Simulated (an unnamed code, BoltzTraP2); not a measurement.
# Band extrema and thermoelectric coefficients of NiWO4, part 2 of 5

Aim: where do the bands of NiWO4 have their extrema, how heavy are electrons and holes, and what Seebeck coefficient follows?

unnamed code; DFT LDA+U, scalar-relativistic, plane waves, PAW.

So far, gap on the ground-state mesh (eV): step 2 (a first look on a coarse mesh) 2.75.

## 3. The cell as tabulated

The cell keeps its given size, so that the results do not carry the functional's error in volume. The ions relax in it.

input.yaml reads:

```yaml
crystal:
  lattice:
    - [4.5992, 0.0, 0.0]
    - [0.0, 5.6606, 0.0]
    - [-0.002569, 0.0, 4.906799]
  atoms:
    - { symbol: Ni, position: [0.5, 0.6616, 0.0], spin: 1.83 }
    - { symbol: Ni, position: [0.5, 0.3384, 0.5], spin: -1.83 }
    - { symbol: W, position: [0.0, 0.1786, 0.0] }
    - { symbol: W, position: [0.0, 0.8214, 0.5] }
    - { symbol: O, position: [0.2241, 0.1105, 0.6704] }
    - { symbol: O, position: [0.7759, 0.1105, 0.3296] }
    - { symbol: O, position: [0.7759, 0.8895, 0.8296] }
    - { symbol: O, position: [0.2241, 0.8895, 0.1704] }
    - { symbol: O, position: [0.2644, 0.3772, 0.1453] }
    - { symbol: O, position: [0.7356, 0.3772, 0.8547] }
    - { symbol: O, position: [0.7356, 0.6228, 0.3547] }
    - { symbol: O, position: [0.2644, 0.6228, 0.6453] }
kpoints:
  mp_grid: { grid: [6, 4, 6] }
hamiltonian:
  xc: lda
  hubbard:
    sites: [{ species: Ni, l: d, u_eff: 6.2 }, { species: W, l: d, u_eff: 6.2 }]
    projectors: ortho-atomic
scf:
  occupations: { method: gaussian, width: 0.02 }
output:
  forces: true
  stress: true
  eigenvalues: true
  populations: true
  write_density: true
  write_potential: true
  elf: true
  volumetric_format: npy
magnetization:
  spin_polarized: true
relax:
  adjacent_minimum: "off"
  f_tol: 0.001
  max_steps: 60
```

On the command line:

```console
> dft run input.yaml --threads 4 --pin off --max-ram 10240MiB --backend cpu --events-out ev --progress --plain --runs-dir out
```

Numbers of over 12 decimals in the logs are rounded to 6 here.

What it wrote:

```text
[...]
Crystal: 12 atoms, lattice volume = 127.745 Å³
Basis set: ecut = 420 eV, 2499 PW (Γ)
Bands: 70, of which v1, the nominal top of the filled ones, is band 56 counted from 1 (55 counted from 0)
Symmetry: 2 space group operations
[...]
k-points: 60 of 144 (time reversal used)
[...]
Starting moments: Σ|m| = 3.66 μB on 2 of 12 sites
[...]
SCF iter   1: F=—  HF=-36255.766483 eV  |F-HF|=—  |Δ(HF+E_count)|=         —  Δρ=2.11e-1 (↑2.11e-1 ↓2.11e-1)  dr2=1.89e2  dr2_m=1.28e1  M=0.000 μB ∫|m|=0.211 μB  β_m=0.30  ethr=3.10e-3  ⟨swp⟩=6.0  Hψ=29580  notcnv=0  defer=184
[...]
SCF iter  23: F=-36231.135370 eV  HF=-36231.135370 eV  |F-HF|=6.20e-8  |Δ(HF+E_count)|=   1.97e-8  Δρ=4.89e-6 (↑4.89e-6 ↓4.87e-6)  dr2=4.68e-8  dr2_m=2.30e-9  M=0.000 μB ∫|m|=3.821 μB  ethr=8.93e-11  ⟨swp⟩=14.3  Hψ=64473  notcnv=0
SCF 1 converged in 23 iterations: F = -36231.135370 eV  dr2 = 4.68e-8
[...]
relax step   1: F+E_penalty+E_count = -36231.13537001 eV  Δ(F+E_penalty+E_count) = +0.000e0 eV  max|allowed force component| = 1.034e0 eV/Å  Δτ_max = 0.0000 Å  (23 SCF iters, dr2 threshold 1.00e-7 eV, accepted)
[...]
SCF iter   6: F=-36231.284853 eV  HF=-36231.284841 eV  |F-HF|=1.21e-5  |Δ(HF+E_count)|=   1.12e-6  Δρ=7.30e-5 (↑7.30e-5 ↓7.30e-5)  dr2=5.32e-6  dr2_m=2.62e-6  M=0.000 μB ∫|m|=3.825 μB  ethr=5.96e-8  ⟨swp⟩=16.7  Hψ=77380  notcnv=0
SCF 2 converged in 6 iterations: F = -36231.284853 eV  dr2 = 5.32e-6
relax step   2: F+E_penalty+E_count = -36231.28485289 eV  Δ(F+E_penalty+E_count) = -1.495e-1 eV  max|allowed force component| = 3.720e-1 eV/Å  Δτ_max = 0.0357 Å  (6 SCF iters, dr2 threshold 6.68e-5 eV, accepted)
SCF iter   1: F=—  HF=-36231.319937 eV  |F-HF|=—  |Δ(HF+E_count)|=         —  Δρ=2.72e-3 (↑2.72e-3 ↓2.72e-3)  dr2=1.29e-2  dr2_m=3.05e-3  M=0.000 μB ∫|m|=3.829 μB  β_m=0.30  ethr=7.17e-5  ⟨swp⟩=3.0  Hψ=17404  notcnv=0  defer=718
[...]
SCF iter   9: F=-36231.318754 eV  HF=-36231.318754 eV  |F-HF|=1.09e-7  |Δ(HF+E_count)|=   4.18e-6  Δρ=1.27e-5 (↑1.27e-5 ↓1.27e-5)  dr2=4.95e-7  dr2_m=2.94e-8  M=0.000 μB ∫|m|=3.828 μB  ethr=7.72e-9  ⟨swp⟩=11.3  Hψ=66800  notcnv=0
SCF 3 converged in 9 iterations: F = -36231.318754 eV  dr2 = 4.95e-7
  Residual-converged pass: ⟨swp⟩=1.0  Hψ=8880  notcnv=0  max |occ|·‖R‖ = 7.0e-9 eV (tolerance 1.0e-8 eV)  dr2=4.95e-7  dr2_m=2.94e-8  dr2_onsite=1.89e-7  max |Δocc| = 0.0e0
relax step   3: F+E_penalty+E_count = -36231.31875368 eV  Δ(F+E_penalty+E_count) = -3.390e-2 eV  max|allowed force component| = 2.160e-1 eV/Å  Δτ_max = 0.0231 Å  (9 SCF iters, dr2 threshold 8.65e-6 eV, accepted)
[...]
relax step   4: F+E_penalty+E_count = -36231.32455997 eV  Δ(F+E_penalty+E_count) = -5.806e-3 eV  max|allowed force component| = 8.525e-2 eV/Å  Δτ_max = 0.0143 Å  (7 SCF iters, dr2 threshold 6.04e-6 eV, accepted)
[...]
relax step   5: F+E_penalty+E_count = -36231.32643750 eV  Δ(F+E_penalty+E_count) = -1.878e-3 eV  max|allowed force component| = 4.126e-2 eV/Å  Δτ_max = 0.0066 Å  (6 SCF iters, dr2 threshold 1.13e-6 eV, accepted)
[...]
relax step   6: F+E_penalty+E_count = -36231.32616444 eV  Δ(F+E_penalty+E_count) = +2.731e-4 eV  max|allowed force component| = 7.061e-2 eV/Å  Δτ_max = 0.0054 Å  (9 SCF iters, dr2 threshold 2.65e-7 eV, rejected (line search))
[...]
relax step   7: F+E_penalty+E_count = -36231.32657057 eV  Δ(F+E_penalty+E_count) = -1.331e-4 eV  max|allowed force component| = 8.241e-3 eV/Å  Δτ_max = 0.0017 Å  (7 SCF iters, dr2 threshold 1.00e-7 eV, accepted)
[...]
relax step   8: F+E_penalty+E_count = -36231.32657750 eV  Δ(F+E_penalty+E_count) = -6.930e-6 eV  max|allowed force component| = 1.150e-3 eV/Å  Δτ_max = 0.0005 Å  (9 SCF iters, dr2 threshold 4.24e-9 eV, accepted)
SCF iter   1: F=—  HF=-36231.326578 eV  |F-HF|=—  |Δ(HF+E_count)|=         —  Δρ=1.26e-5 (↑1.26e-5 ↓1.26e-5)  dr2=2.02e-7  dr2_m=7.85e-8  M=0.000 μB ∫|m|=3.827 μB  β_m=0.30  ethr=3.59e-9  ⟨swp⟩=2.0  Hψ=14738  notcnv=0
[...]
SCF iter   5: F=-36231.326578 eV  HF=-36231.326578 eV  |F-HF|=2.47e-10  |Δ(HF+E_count)|=   1.51e-9  Δρ=5.49e-7 (↑5.49e-7 ↓5.49e-7)  dr2=5.73e-10  dr2_m=7.71e-11  M=0.000 μB ∫|m|=3.827 μB  ethr=1.00e-12  ⟨swp⟩=9.1  Hψ=48478  notcnv=0
SCF 9 converged in 5 iterations: F = -36231.326578 eV  dr2 = 5.73e-10
relax step   9: F+E_penalty+E_count = -36231.32657785 eV  Δ(F+E_penalty+E_count) = -3.478e-7 eV  max|allowed force component| = 6.397e-4 eV/Å  Δτ_max = 0.0001 Å  (5 SCF iters, accepted)
SCF converged after 5 iterations
Magnetization: 0.0000 μB (56.0000 up, 56.0000 down)
Absolute magnetization: 3.8332 μB (∫|ρ↑−ρ↓|, with the PAW one-centre terms)
[...]
Per-site moments (μB) at R_I (Å): [(1.672870, 0.839893), (-1.672870, 0.839893), (-0.00428867, 0.743773), (0.00428867, 0.743773), (-0.019764, 0.785946), (-0.019764, 0.785946), (0.019764, 0.785946), (0.019764, 0.785946), (-0.000565907, 0.743773), (-0.000565907, 0.743773), (0.000565906, 0.743773), (0.000565906, 0.743773)]
Free energy (F): -36231.326578 eV
[...]
Internal energy: -36231.326578 eV  (E = F + TS)
E sigma→0 (E₀):  -36231.326578 eV
Fermi energy:    11.082155 eV
[...]
--- Forces (eV/Å), atoms counted from 1 ---
  atom   1  Ni     0.00000000    -0.00026486     0.00000000
  atom   2  Ni     0.00000000     0.00026478     0.00000000
  atom   3  W     -0.00000000     0.00063970    -0.00000000
  atom   4  W      0.00000000    -0.00063954     0.00000000
  atom   5  O     -0.00028696    -0.00003525     0.00032059
  atom   6  O      0.00028696    -0.00003525    -0.00032059
  atom   7  O      0.00028689     0.00003537    -0.00032040
  atom   8  O     -0.00028689     0.00003537     0.00032040
  atom   9  O     -0.00045086    -0.00048947    -0.00040653
  atom  10  O      0.00045086    -0.00048947     0.00040653
  atom  11  O      0.00045070     0.00048932     0.00040642
  atom  12  O     -0.00045070     0.00048932    -0.00040642
  max |Σ_I F_I| component: 3.26e-8 eV/Å
--- Stress (GPa, compression-positive) ---
       -4.807857       0.000000      -0.055684
        0.000000      -5.068128       0.000000
       -0.055706       0.000000      -4.383088
  P = ⅓ Tr σ = -4.7530 GPa (-47.530 kbar)
--- Band table (eV; the first three rows and the last of 120) ---
  k-point 0 ↑: bands = [... 52 lower, 8.8491, 9.0657, 9.3718, 9.3973, 12.5504, 13.1261, 13.1520, 13.6453, ... 10 higher]
  k-point 1 ↑: bands = [... 52 lower, 8.9547, 9.1511, 9.3210, 9.3898, 12.6897, 13.1243, 13.2524, 13.5311, ... 10 higher]
  k-point 2 ↑: bands = [... 52 lower, 8.9829, 9.1095, 9.3061, 9.4100, 12.9610, 13.0795, 13.4536, 13.5038, ... 10 higher]
  k-point 59 ↓: bands = [... 52 lower, 8.7588, 8.8352, 9.2720, 9.5321, 12.6031, 12.7702, 13.5715, 13.6000, ... 10 higher]
Occupation matrices written to <dir>
--- Relaxed structure (9 steps of the walk, 8 accepted, 0 SCFs on fresh bases) ---
  F+E_penalty+E_count = -36231.32657785 eV   max|allowed force component| = 6.397e-4 eV/Å
  atoms:
    - { symbol: Ni, position: [0.5, 0.655796, 0] }
    - { symbol: Ni, position: [0.500000, 0.344204, 0.5] }
    - { symbol: W, position: [0, 0.178292, 0] }
    - { symbol: W, position: [0, 0.821708, 0.5] }
    - { symbol: O, position: [0.217490, 0.108584, 0.679552] }
    - { symbol: O, position: [0.782510, 0.108584, 0.320448] }
    - { symbol: O, position: [0.782510, 0.891416, 0.820448] }
    - { symbol: O, position: [0.217490, 0.891416, 0.179552] }
    - { symbol: O, position: [0.259827, 0.376458, 0.153290] }
    - { symbol: O, position: [0.740173, 0.376458, 0.846710] }
    - { symbol: O, position: [0.740173, 0.623542, 0.346710] }
    - { symbol: O, position: [0.259827, 0.623542, 0.653290] }
--- Löwdin populations: 12 sites ---
  site symbol       q [e]    m [muB]
     0     Ni     16.7529     1.6775
     1     Ni     16.7529    -1.6775
     2      W     12.0622    -0.0120
     3      W     12.0622     0.0120
     4      O      6.7437    -0.0301
     5      O      6.7437    -0.0301
     6      O      6.7437     0.0301
     7      O      6.7437     0.0301
     8      O      6.7078    -0.0038
     9      O      6.7078    -0.0038
    10      O      6.7078     0.0038
    11      O      6.7078     0.0038
  spilling = 0.005035 (of n_electrons = 112.000000)
```

Wall time 13 min (4 threads of Intel Xeon at 2.50GHz (Skylake/Cascade Lake), shared host); peak memory 1.5 GiB; 48 min of CPU time.

The steps of the relaxation:

```
step  energy less that of the first step (eV)  largest force component (eV/Å)
   1                                   0.0000                          1.0338
   2                                  -0.1495                          0.3720
   3                                  -0.1834                          0.2160
   4                                  -0.1892                          0.0853
   5                                  -0.1911                          0.0413
   6                                  -0.1908                          0.0706
   7                                  -0.1912                          0.0082
   8                                  -0.1912                          0.0011
   9                                  -0.1912                          0.0006
```

Relaxation step 6 was tried and not accepted.

Forces are held to the 2 operations that the run works with; a distortion that breaks them can't arise in this run.

The atoms that moved most (Å):

```
atom      dx      dy      dz  length
  O8  -0.030   0.011   0.045   0.055
  O7   0.030   0.011  -0.045   0.055
  O5  -0.030  -0.011   0.045   0.055
  O6   0.030  -0.011  -0.045   0.055
 O10   0.021  -0.004  -0.039   0.045
  O9  -0.021  -0.004   0.039   0.045
 O12  -0.021   0.004   0.039   0.045
 O11   0.021   0.004  -0.039   0.045
```

Numbers from this step:

```yaml
free_energy: -36231.3266 eV
absolute_magnetization: 3.833 μB
pressure: -4.753 GPa
energy_per_atom: -3019.2772 eV
gap_by_spin: 2.936, 2.936 eV
cbm_k: -0.5, -0.5, 0.1667
gap_on_the_ground_state_mesh: 2.936 eV
direct_gap_on_the_ground_state_mesh: 3.045 eV
```

Spin density in the ac plane at fractional y = 0.344, with atoms of Ni and O within 0.2 Å of it.

Ten even steps from '_' (-5.1 e/Å³) to '@' (0.0 e/Å³), each cell a mean:
```
@@@@@@@@@@@@@@@@@@@@@@@@@@@@
@@@@@@@@@@@@@@@@@@@@@@@@@@@@
@@@@@@@@@@@@@@@@@@@@@@@@@@@@
@@@@@@@@@@@@@@@@@@@@@@@@@@@@
@@@@@@@@@@@@@@@@@@@@@@@@@@@@
@@@@@@@@@@@@%%**##@@@@@@@@@@
@@@@@@@@@@@@==__##@@@@@@@@@@
@@@@@@@@@@@@++==%%@@@@@@@@@@
@@@@@@@@@@@@%%@@@@@@@@@@@@@@
@@@@@@@@@@@@@@@@@@@@@@@@@@@@
@@@@@@@@@@@@@@@@@@@@@@@@@@@@
@@@@@@@@@@@@@@@@@@@@@@@@@@@@
@@@@@@@@@@@@@@@@@@@@@@@@@@@@
@@@@@@@@@@@@@@@@@@@@@@@@@@@@
```
Columns run along a (4.6 Å), rows up along c (4.9 Å). Atoms in or near the plane, at fractional coordinates: Ni at (0.50, 0.50), O at (0.26, 0.15), O at (0.74, 0.85).

Electrostatic potential energy in the ac plane at fractional y = 0.344, with atoms of Ni and O within 0.2 Å of it. With pseudopotentials it is smooth inside the atoms' cores, unlike the true potential.

Ten even steps from '_' (-46 eV) to '@' (16 eV), each cell a mean:
```
**##%%@@@@@@@@@@@@**====****
##%%%%@@@@@@@@@@%%--..::++##
%%@@@@@@@@@@@@@@%%==..--**%%
@@@@@@@@@@@@@@%%%%##++**%%@@
@@@@@@@@@@%%**++**%%@@@@@@@@
@@@@@@@@%%==..__..**%%@@@@@@
@@@@@@@@##::______==%%@@@@@@
@@@@@@@@##--______++%%@@@@@@
@@@@@@@@%%**--::==##@@@@@@@@
@@@@@@%%%%%%%%%%%%@@@@@@@@@@
@@@@**----**@@@@@@@@@@@@@@@@
%%##==....==@@@@@@@@@@@@%%%%
####++::--**@@@@@@@@@@%%%%##
++**######@@@@@@@@@@@@%%##**
```
Columns run along a (4.6 Å; values clipped at the 3rd and 97th percentile), rows up along c (4.9 Å). Atoms in or near the plane, at fractional coordinates: Ni at (0.50, 0.50), O at (0.26, 0.15), O at (0.74, 0.85).

Valence density in the ac plane at fractional y = 0.344, with atoms of Ni and O within 0.2 Å of it. It is the smooth field of the valence electrons, not physical close to the nuclei.

Values in e/Å³, 14 rows by 14 columns, each cell a mean:
```
 1  0  0  0  0  0  0  0  1  2  3  2  1  1
 0  0  0  0  0  0  0  0  1  4  6  5  2  1
 0  0  0  0  0  0  0  0  1  3  5  4  2  1
 0  0  0  0  0  0  0  0  1  1  2  2  1  0
 0  0  0  0  0  0  1  1  1  1  0  0  0  0
 0  0  0  0  0  2 10 14  5  1  0  0  0  0
 0  0  0  0  1  5 29 44 15  2  0  0  0  0
 0  0  0  0  1  3 18 28 10  2  0  0  0  0
 0  0  0  0  0  1  3  4  2  1  0  0  0  0
 0  0  1  1  1  1  0  0  0  0  0  0  0  0
 0  1  2  4  4  2  0  0  0  0  0  0  0  0
 0  1  3  6  6  2  1  0  0  0  0  0  0  0
 1  1  2  4  4  2  0  0  0  0  0  0  0  0
 1  1  1  1  1  1  0  0  0  0  1  1  1  1
```
Columns run along a (4.6 Å), rows up along c (4.9 Å). Atoms in or near the plane, at fractional coordinates: Ni at (0.50, 0.50), O at (0.26, 0.15), O at (0.74, 0.85).

## 4. Bands over the whole zone

A mesh of 10×8×8 points at fixed density shows where the extrema lie and feeds the interpolation.

input.yaml reads:

```yaml
crystal:
  lattice:
    - [4.5992, 0.0, 0.0]
    - [0.0, 5.6606, 0.0]
    - [-0.002569, 0.0, 4.906799]
  atoms:
    - { symbol: Ni, position: [0.5, 0.655796434, 0.0], spin: 1.84 }
    - { symbol: Ni, position: [0.5, 0.3442035674, 0.5], spin: -1.84 }
    - { symbol: W, position: [0.0, 0.1782923881, 0.0] }
    - { symbol: W, position: [0.0, 0.8217076114, 0.5] }
    - { symbol: O, position: [0.2174896112, 0.108584422, 0.6795521542] }
    - { symbol: O, position: [0.7825103888, 0.108584422, 0.3204478458] }
    - { symbol: O, position: [0.7825103894, 0.8914155772, 0.8204478449] }
    - { symbol: O, position: [0.2174896106, 0.8914155772, 0.1795521551] }
    - { symbol: O, position: [0.2598267279, 0.3764584651, 0.1532904702] }
    - { symbol: O, position: [0.7401732721, 0.3764584651, 0.8467095298] }
    - { symbol: O, position: [0.7401732727, 0.6235415353, 0.3467095303] }
    - { symbol: O, position: [0.2598267273, 0.6235415353, 0.6532904697] }
kpoints:
  mp_grid: { grid: [6, 4, 6] }
  band_path:
    path:
      - [0.0, 0.0, 0.0]
      - [0.0, 0.5, 0.0]
      - [0.0, 0.5, 0.5]
      - [0.0, 0.0, 0.5]
      - [0.0, 0.0, 0.0]
      - [-0.5, 0.0, 0.5]
      - [-0.5, 0.5, 0.5]
      - [0.0, 0.5, 0.0]
      - [-0.5, 0.5, 0.0]
      - [-0.5, 0.0, 0.0]
      - [0.0, 0.0, 0.0]
    npoints: 8
hamiltonian:
  xc: lda
  hubbard:
    sites: [{ species: Ni, l: d, u_eff: 6.2 }, { species: W, l: d, u_eff: 6.2 }]
    projectors: ortho-atomic
scf:
  occupations: { method: gaussian, width: 0.01 }
  n_extra_bands: 18
output:
  eigenvalues: true
  populations: true
  boltztrap: { nscf_kmesh: [10, 8, 8] }
magnetization:
  spin_polarized: true
checkpoint:
  read: start.run
  write: ck
  compress: false
  write_wavefunctions: false
  write_every: 100000
```

What it wrote:

```text
Warning: checkpoint.read: spin seed differs: saved <digest>, current <digest>; the loaded state replaces the seed-built initial guess (but the starting_ns of a DFT+U solve that opens without the state's occupation matrices), so the run may converge into the producing seed's basin, or, where the symmetry group that follows from this deck's starting moments and starting_ns does not hold the saved magnetisation, lose th [...]
[...]
Crystal: 12 atoms, lattice volume = 127.745 Å³
Basis set: ecut = 420 eV, 2499 PW (Γ)
Bands: 74, of which v1, the nominal top of the filled ones, is band 56 counted from 1 (55 counted from 0)
Symmetry: 2 space group operations
[...]
k-points: 60 of 144 (time reversal used)
[...]
SCF iter   1: F=—  HF=-36231.326581 eV  |F-HF|=—  |Δ(HF+E_count)|=         —  Δρ=8.62e-7 (↑8.62e-7 ↓8.01e-7)  dr2=2.47e-9  dr2_m=9.25e-11  M=0.000 μB ∫|m|=3.827 μB  β_m=0.30  ethr=1.29e-7  ⟨swp⟩=4.5  Hψ=60626  notcnv=0  defer=2
eigensolver tolerance schedule: the retry pair's looser diagonalisation over-reported the residual by 58668.10 of it (diagonalisation noise at an unbounded share of the residual, at the tolerance the schedule requests for it); recorded, not acted on — ethr = c·dr2/N_el stays at c = 1.0e-1
[...]
SCF iter   2: F=—  HF=-36231.326578 eV  |F-HF|=—  |Δ(HF+E_count)|=   3.47e-6  Δρ=4.62e-7 (↑4.62e-7 ↓4.51e-7)  dr2=5.68e-10  dr2_m=6.54e-11  M=0.000 μB ∫|m|=3.827 μB  β_m=0.31  ethr=2.20e-12  ⟨swp⟩=7.0  Hψ=37781  notcnv=0
SCF iter   3: F=-36231.326578 eV  HF=-36231.326578 eV  |F-HF|=1.89e-10  |Δ(HF+E_count)|=  7.28e-11  Δρ=3.53e-7 (↑3.53e-7 ↓3.49e-7)  dr2=1.52e-10  dr2_m=5.69e-11  M=0.000 μB ∫|m|=3.827 μB  ethr=1.00e-12  ⟨swp⟩=1.0  Hψ=18240  notcnv=0
SCF 1 converged in 3 iterations: F = -36231.326578 eV  dr2 = 1.52e-10
[...]
Symmetry: 1 space group operations
k-points: 76 of 144 (time reversal used)
[...]
SCF iter   1: F=—  HF=-36231.326578 eV  |F-HF|=—  |Δ(HF+E_count)|=         —  Δρ=3.54e-7 (↑3.54e-7 ↓3.49e-7)  dr2=1.53e-10  dr2_m=5.69e-11  M=0.000 μB ∫|m|=3.827 μB  ethr=1.00e-12  ⟨swp⟩=1.0  Hψ=43975  notcnv=0
[...]
NSCF: frozen V_eff on 81 k-points
[...]
SCF converged after 3 iterations
Magnetization: 0.0000 μB (56.0000 up, 56.0000 down)
Absolute magnetization: 3.8332 μB (∫|ρ↑−ρ↓|, with the PAW one-centre terms)
[...]
Per-site moments (μB) at R_I (Å): [(1.672871, 0.839893), (-1.672871, 0.839893), (-0.00428873, 0.743773), (0.00428868, 0.743773), (-0.019764, 0.785946), (-0.019764, 0.785946), (0.019764, 0.785946), (0.019764, 0.785946), (-0.00056587, 0.743773), (-0.00056587, 0.743773), (0.000565917, 0.743773), (0.000565917, 0.743773)]
Free energy (F): -36231.326578 eV
[...]
Internal energy: -36231.326578 eV  (E = F + TS)
E sigma→0 (E₀):  -36231.326578 eV
Fermi energy:    11.082196 eV
[...]
--- Band table (eV; the first three rows and the last of 120) ---
  k-point 0 ↑: bands = [... 52 lower, 8.8491, 9.0657, 9.3718, 9.3973, 12.5504, 13.1262, 13.1520, 13.6453, ... 14 higher]
  k-point 1 ↑: bands = [... 52 lower, 8.9547, 9.1511, 9.3210, 9.3898, 12.6897, 13.1243, 13.2524, 13.5311, ... 14 higher]
  k-point 2 ↑: bands = [... 52 lower, 8.9829, 9.1095, 9.3061, 9.4100, 12.9611, 13.0795, 13.4536, 13.5038, ... 14 higher]
  k-point 59 ↓: bands = [... 52 lower, 8.7588, 8.8352, 9.2720, 9.5321, 12.6031, 12.7702, 13.5715, 13.6000, ... 14 higher]
Occupation matrices written to <dir>
--- Löwdin populations: 12 sites ---
  site symbol       q [e]    m [muB]
     0     Ni     16.7529     1.6775
     1     Ni     16.7529    -1.6775
     2      W     12.0622    -0.0120
     3      W     12.0622     0.0120
     4      O      6.7437    -0.0301
     5      O      6.7437    -0.0301
     6      O      6.7437     0.0301
     7      O      6.7437     0.0301
     8      O      6.7078    -0.0038
     9      O      6.7078    -0.0038
    10      O      6.7078     0.0038
    11      O      6.7078     0.0038
  spilling = 0.005035 (of n_electrons = 112.000000)
```

It took 5.1 min on 4 threads; peak memory 2.8 GiB; 19 min of CPU time.

Electronic bands along the path, in eV, zero at the Fermi level of the run; # counts the bands kept:

```
  point  up #19  up #20  up #21  up #22  down #19  down #20  down #21  down #22
      Γ   -1.71   -1.69    1.47    2.04     -1.71     -1.69      1.47      2.04
halfway   -1.87   -1.55    1.55    2.03     -1.87     -1.55      1.55      2.03
      Z   -1.95   -1.47    1.61    2.01     -1.95     -1.47      1.61      2.01
halfway   -1.91   -1.53    1.87    2.12     -1.91     -1.53      1.87      2.12
      D   -1.87   -1.54    2.18    2.19     -1.87     -1.54      2.18      2.19
halfway   -1.80   -1.71    1.97    2.10     -1.80     -1.71      1.97      2.10
      B   -1.74   -1.72    1.96    2.02     -1.74     -1.72      1.96      2.02
halfway   -1.79   -1.67    1.74    2.03     -1.79     -1.67      1.74      2.03
      Γ   -1.71   -1.69    1.47    2.04     -1.71     -1.69      1.47      2.04
halfway   -1.77   -1.52    1.62    1.83     -1.77     -1.52      1.62      1.83
      A   -1.55   -1.54    1.61    1.85     -1.55     -1.54      1.61      1.85
halfway   -1.69   -1.55    1.57    1.78     -1.69     -1.55      1.57      1.78
      E   -1.81   -1.55    1.52    1.69     -1.81     -1.55      1.52      1.69
halfway   -1.74   -1.66    1.62    1.93     -1.74     -1.66      1.62      1.93
      Z   -1.95   -1.47    1.61    2.01     -1.95     -1.47      1.61      2.01
halfway   -1.84   -1.60    1.66    1.83     -1.84     -1.60      1.66      1.83
     C2   -1.88   -1.56    1.52    1.79     -1.88     -1.56      1.52      1.79
halfway   -1.87   -1.56    1.66    1.80     -1.87     -1.56      1.66      1.80
     Y2   -1.74   -1.58    1.79    1.87     -1.74     -1.58      1.79      1.87
halfway   -1.76   -1.59    1.54    1.93     -1.76     -1.59      1.54      1.93
      Γ   -1.71   -1.69    1.47    2.04     -1.71     -1.69      1.47      2.04
```

No band crosses the Fermi level on this path.

(Part 2 of 5 ends here.)

[Launcher and loader lines and one remark on files are left out of these logs.]

[Logs are printed without paths, hosts, clocks, repeated set-up lines and the standing remarks that a program may print on its own settings, such as how far it seeks lower states.]

[Hosts, paths, dates, database ids (printed as entryN), source tags and the programs' standing remarks are cut or masked in the printed files.]
